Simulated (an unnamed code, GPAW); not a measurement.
# Dielectric function and optical constants of KS3Br (model structure), part 2 of 3

Aim: the dielectric function of KS3Br (model structure), and the optical constants that follow from it. The structure is a model built here, which may or may not match a known phase. It was built so: All Cl replaced by Br and O replaced by S in the R3m structure of KClO3. The cell is first relaxed with the unnamed code.

GPAW 26.7.0; DFT, LDA, plane-wave PAW (GPAW data sets), scalar-relativistic, RPA, optical limit.

So far: Starting point; Relaxation.

## (3) Ground state

The self-consistent density comes first; it also tells whether there is a gap, which decides the occupations and the need for a Drude term.

This step: DFT, LDA, plane-wave PAW (GPAW data sets), scalar-relativistic, ground state (GPAW 26.7.0).

Contents of gs.py:

```python
from ase import Atoms
from ase.dft.bandgap import bandgap
from gpaw import GPAW, PW, FermiDirac

atoms = Atoms(['Br', 'K', 'S', 'S', 'S'],
              cell=[[3.56762997, 2.05977212, 3.12865949],
                    [-3.56762997, 2.05977212, 3.12865949],
                    [0.00000000, -4.11954424, 3.12865949]],
              scaled_positions=[[0.58039934, 0.58039934, 0.58039934],
                                [0.90697284, 0.90697284, 0.90697284],
                                [0.31172650, 0.31172650, 0.01413883],
                                [0.31172650, 0.01413883, 0.31172650],
                                [0.01413883, 0.31172650, 0.31172650]],
              pbc=[True, True, True])
atoms.calc = GPAW(mode=PW(400), xc='LDA', kpts={'size': (5, 5, 5), 'gamma': True},
                  occupations=FermiDirac(0.05), maxiter=150, txt='gs.txt')
print('energy (eV)', atoms.get_potential_energy())
print('Fermi level (eV)', atoms.calc.get_fermi_level())
print('valence electrons', atoms.calc.get_number_of_electrons())
print('gap (eV)', bandgap(atoms.calc, output=None)[0])
print('direct gap (eV)', bandgap(atoms.calc, direct=True, output=None)[0])
atoms.calc.write('gs.gpw')
```

The run is started by

```bash
> OMP_NUM_THREADS=1 python gs.py
```

Numbers of over 12 decimals in the logs are rounded to 6 here.

The log of the run:

```text
__  _  _
 | _ |_)|_||  |
 |__||  | ||/\| - 26.7.0

Versions:
  Python: 3.12.14
  ASE:    3.29.0
  Numpy:  2.5.5
  Scipy:  1.18.1
  Libxc:  7.0.0

Input parameters:
  mode=PW(ecut=400.0),
  kpts=MonkhorstPack(size=(5, 5, 5), gamma=True),
  maxiter=150,
  occupations=Occupations(name='fermi-dirac', width=0.05, fixmagmom=False),
  xc=XC(name='LDA')

Diagonalizing LCAO Hamiltonian
Converting LCAO to pw mode

          K

          Br

           S
       S    S

Atoms  # Å, Bohr magnetons
|   | symbol |         x |         y |        z |    initial magnetic moments |
| 0 |     Br |  0.000000 |  0.000000 | 5.447616 | ( 0.0000,  0.0000,  0.0000) |
| 1 |      K | -0.000000 | -0.000000 | 8.512828 | ( 0.0000,  0.0000,  0.0000) |
| 2 |      S | -0.000000 |  1.225926 | 1.994808 | ( 0.0000,  0.0000,  0.0000) |
| 3 |      S |  1.061683 | -0.612963 | 1.994808 | ( 0.0000,  0.0000,  0.0000) |
| 4 |      S | -1.061683 | -0.612963 | 1.994808 | ( 0.0000,  0.0000,  0.0000) |

Unit cell  # Å
| periodic |         x |         y |        z |  lengths |    angles |
|      yes |  3.567630 |  2.059772 | 3.128659 | 5.172925 | 87.208555 |
|      yes | -3.567630 |  2.059772 | 3.128659 | 5.172925 | 87.208555 |
|      yes |  0.000000 | -4.119544 | 3.128659 | 5.172925 | 87.208555 |

Number of symmetries: 2
Symmetry operations  # r_c * U_cc + t_c -> r_c
|   | kind |            matrix            |
| 0 |  E   |  1, 0, 0,  0, 1, 0,  0, 0, 1 |
| 1 |  σ   |  0, 1, 0,  1, 0, 0,  0, 0, 1 |

BZ-sampling:
  Number of BZ points: 125
  Number of IBZ points: 39

  Monkhorst-Pack size: [5, 5, 5]
  Monkhorst-Pack shift: [0, 0, 0]

K-points  # in reciprocal-cell coordinates
|     |                                coordinates |     weight |
|   0 | (  0.00000000,   0.00000000,   0.00000000) | 0.00800000 |
|   1 | (  0.00000000,   0.00000000,   0.20000000) | 0.01600000 |
|   2 | (  0.00000000,   0.00000000,   0.40000000) | 0.01600000 |
|   3 | (  0.20000000,  -0.20000000,   0.00000000) | 0.01600000 |
|   4 | (  0.20000000,  -0.20000000,   0.20000000) | 0.03200000 |
|   5 | (  0.20000000,  -0.20000000,   0.40000000) | 0.03200000 |
|   6 | (  0.20000000,   0.00000000,  -0.40000000) | 0.03200000 |
|   7 | (  0.20000000,   0.00000000,  -0.20000000) | 0.03200000 |
|   8 | (  0.20000000,   0.00000000,   0.00000000) | 0.03200000 |
|   9 | (  0.20000000,   0.00000000,   0.20000000) | 0.03200000 |
| ... |                                            |            |
|  38 | (  0.40000000,   0.40000000,   0.40000000) | 0.01600000 |

Plane wave coefficients: 2555
Cutoff: 400.0 eV

Spin-components: 1 (collinear spins)
Bands:           21
Projectors:      25
Spin-degeneracy: 2
Datatype:        complex128

Parallelization:
  kpt:    1
  domain: 1
  band:   1

Density:
  Valence electrons: 34.0
  Components: 1
  Grid points: [24 24 24]
  Charge: 0.0  # |e|

Potential:
  Grid points: [24 24 24]

species:
  Br:
    name:    Bromine
    id:
    Z:       35.0
    valence: 7
    core:    28
    charge:  0.0  # [|e|]
    compensation charges:
      type: gauss
      rc: 0.35  # [Å]
      lmax: 2
    cutoffs:
      filter: 1.98  # [Å]
      core: 2.38  # [Å]
    projectors
    | kind |    occ | energy [eV] | rcut [Å] |
    |   4s |  2.000 |     -20.306 |    1.111 |
    |   4p |  5.000 |      -8.003 |    1.111 |
    |    s |        |       6.906 |    1.111 |
    |    p |        |      19.208 |    1.111 |
    |    d |        |       0.000 |    1.111 |

    Using partial waves for Br as LCAO basis

  K:
    name:    Potassium
    id:
    Z:       19.0
    valence: 9
    core:    10
    charge:  0.0  # [|e|]
    compensation charges:
      type: gauss
      rc: 0.35  # [Å]
      lmax: 2
    cutoffs:
      filter: 1.91  # [Å]
      core: 1.27  # [Å]
    projectors
    | kind |    occ | energy [eV] | rcut [Å] |
    |   3s |  2.000 |     -35.177 |    1.122 |
    |   4s |  1.000 |      -2.428 |    1.122 |
    |   3p |  6.000 |     -18.839 |    1.106 |
    |    p |        |       8.373 |    1.106 |
    |    d |        |       0.000 |    0.937 |

    Using partial waves for K as LCAO basis

  S:
    name:    Sulfur
    id:
    Z:       16.0
    valence: 6
    core:    10
    charge:  0.0  # [|e|]
    compensation charges:
      type: gauss
      rc: 0.24  # [Å]
      lmax: 2
    cutoffs:
      filter: 1.77  # [Å]
      core: 1.66  # [Å]
    projectors
    | kind |    occ | energy [eV] | rcut [Å] |
    |   3s |  2.000 |     -17.278 |    0.974 |
    |   3p |  4.000 |      -7.106 |    0.979 |
    |    s |        |       9.933 |    0.974 |
    |    p |        |      20.105 |    0.979 |
    |    d |        |       0.000 |    0.900 |

    Using partial waves for S as LCAO basis

Reference energy: -119626.966204  # eV

eigensolver:
  PPCG
  Converge bands: occupied
  niter=2

density mixing:
  MSR1-Mixer
  Pratt-step length: 0.05
  Maximum mixing coefficient: 0.75
  Old densities: 10
  SVD Regularization: 0.005
  Good broyden scale: 1.0
  Trust region scale: 1.0
  Backstep threshold: 4.0
  History deletion threshold: 6.0
  Fourier metric: weight=20.0, sigma=0.015

occupation numbers:
  Fermi-Dirac:
    width: 0.0500  # eV

poisson solver:
  ecut: 3200.0  # eV

xc functional:
  name: None

convergence criteria:
- Maximum [total energy] change in last 3 cyles: 0.0005 eV / valence electron
- Maximum integral of absolute [dens]ity change: 0.0001 electrons / valence electron
- Maximum integral of absolute [eigenst]ate change: 4e-08 eV^2 / valence electron
maximum number of iterations: 150

SCF iterations
|iter     |      energy | eigst |  dens |
|iter:   1||  -19.218943 | +0.02 |       |
|iter:   2||  -19.190767 | -1.73 | -1.13 |
|iter:   3||  -18.767447 | -1.76 | -1.17 |
|iter:   4||  -18.740178 | -2.62 | -1.68 |
|iter:   5||  -18.738314 | -3.85 | -2.15 |
|iter:   6||  -18.738100c| -4.54 | -2.61 |
|iter:   7||  -18.738012c| -5.30 | -3.13 |
|iter:   8||  -18.738011c| -6.69 | -3.69 |
|iter:   9||  -18.738011c| -8.15c| -4.32c|

Converged in 9 steps
Energy contributions relative to reference atoms: (reference = -119626.966204)

Energy contributions:
  Kinetic:          16.178426
  Coulomb:         -13.939085
  Zero:             -0.516495
  External:          0.000000
  Xc:              -20.460856
  Entropy:          -0.000002
  Spinorbit:         0.000000
  ----------------------------
  Free energy:     -18.738012
  Extrapolated:    -18.738011

dipole moment: (-0.000000, 0.000000, -14.404546)  # |e|*Ang

Fermi level: 2.996
Eigenvalues  # (at kpt = [0.000, 0.000, 0.000])
| band index |      eig [eV] | occ [0-2] |
|          0 |       -26.789 |     2.000 |
|        ... |               |           |
|          9 |        -2.131 |     2.000 |
|         10 |        -2.131 |     2.000 |
|         11 |        -1.459 |     2.000 |
|         12 |         0.915 |     2.000 |
|         13 |         1.024 |     2.000 |
|         14 |         1.024 |     2.000 |
|         15 |         1.437 |     2.000 |
|         16 |         1.437 |     2.000 |
|         17 |         3.639 |     0.000 |
|         18 |         5.270 |     0.000 |
|         19 |         5.270 |     0.000 |
|         20 |         6.299 |     0.000 |

Gap: 1.231 eV
Transition (v -> c):
  (s=0, k=34, n=16, [0.40, 0.40, -0.40]) -> (s=0, k=2, n=17, [0.00, 0.00, 0.40])
Direct/indirect transitions are different
Direct gap: 1.421 eV
Transition at: (s=0, k=2, n=16, [0.00, 0.00, 0.40])

--- standard output ---
energy (eV) -18.738011
Fermi level (eV) 2.995611
valence electrons 34.0
gap (eV) 1.230584
direct gap (eV) 1.421399
```

Numbers from this step:

```
energy                 : -18.74 eV
Fermi energy           : 2.996 eV
gap on the k-mesh      : 1.231 eV
direct gap on the mesh : 1.421 eV
electrons              : 34
```

There is a gap, 1.23 eV on this mesh (points off the mesh can give less), so no carriers' term is needed.

## (4) Bands for the response

At the fixed density, many empty bands are solved on the mesh of the response, since the spectrum sums over them.

This step: DFT, LDA, plane-wave PAW (GPAW data sets), scalar-relativistic, bands at fixed density (GPAW 26.7.0).

Contents of nscf.py:

```python
from ase.dft.bandgap import bandgap
from gpaw import GPAW, FermiDirac

calc = GPAW('gs.gpw').fixed_density(kpts={'size': (6, 6, 6), 'gamma': True}, nbands=68, convergence={'bands': 62},
                                    occupations=FermiDirac(0.001), txt='nscf.txt')
print('gap (eV)', bandgap(calc, output=None)[0])
print('direct gap (eV)', bandgap(calc, direct=True, output=None)[0])
print('top band over the Fermi level (eV)', min(calc.get_eigenvalues(kpt=k)[61] for k in range(len(calc.get_ibz_k_points()))) - calc.get_fermi_level())
calc.write('full.gpw', mode='all')
```

The run is started by

```bash
> OMP_NUM_THREADS=1 python nscf.py
```

The log of the run:

```text
Diagonalizing LCAO Hamiltonian
Converting LCAO to pw mode
convergence criteria:
- Maximum integral of absolute [eigenst]ate change: 4e-08 eV^2 / valence electron
maximum number of iterations: 150

SCF iterations
|iter     |      energy | eigst |  dens |
|iter:   1||             | +3.47 |       |
|iter:   2||             | +2.26 |       |
|iter:   3||             | +1.21 |       |
|iter:   4||             | +0.07 |       |
|iter:   5||             | -0.75 |       |
|iter:   6||             | -1.46 |       |
|iter:   7||             | -2.03 |       |
|iter:   8||             | -2.68 |       |
|iter:   9||             | -3.27 |       |
|iter:  10||             | -3.92 |       |
|iter:  11||             | -4.49 |       |
|iter:  12||             | -5.12 |       |
|iter:  13||             | -5.65 |       |
|iter:  14||             | -6.10 |       |
|iter:  15||             | -6.43 |       |
|iter:  16||             | -6.72 |       |
|iter:  17||             | -6.96 |       |
|iter:  18||             | -7.20 |       |
|iter:  19||             | -7.48c|       |
SCF steps: 19
  __  _  _
 | _ |_)|_||  |
 |__||  | ||/\| - 26.7.0

Versions:
  Python: 3.12.14
  ASE:    3.29.0
  Numpy:  2.5.5
  Scipy:  1.18.1
  Libxc:  7.0.0

Input parameters:
  mode=PW(ecut=400.0),
  convergence={'bands': 62},
  gpts=array([24, 24, 24]),
  kpts=MonkhorstPack(size=(6, 6, 6), gamma=True),
  maxiter=150,
  nbands=68,
  occupations=Occupations(name='fermi-dirac', width=0.001, fixmagmom=False),
  parallel={},
  xc=XC(name='LDA')

--- standard output ---
gap (eV) 1.225252
direct gap (eV) 1.335100
top band over the Fermi level (eV) 21.213111
```

Numbers from this step:

- gap on the k-mesh: 1.225 eV
- direct gap on the mesh: 1.335 eV

(Part 2 of 3 ends here.)

[Machine, clock and banner lines and Python warnings are left out of the logs.]

[Logs are printed without paths, hosts, clocks, repeated set-up lines and the standing remarks that a program may print on its own settings, such as how far it seeks lower states.]

[Hosts, paths, dates, database ids (printed as entryN), source tags and the programs' standing remarks are cut or masked in the printed files.]
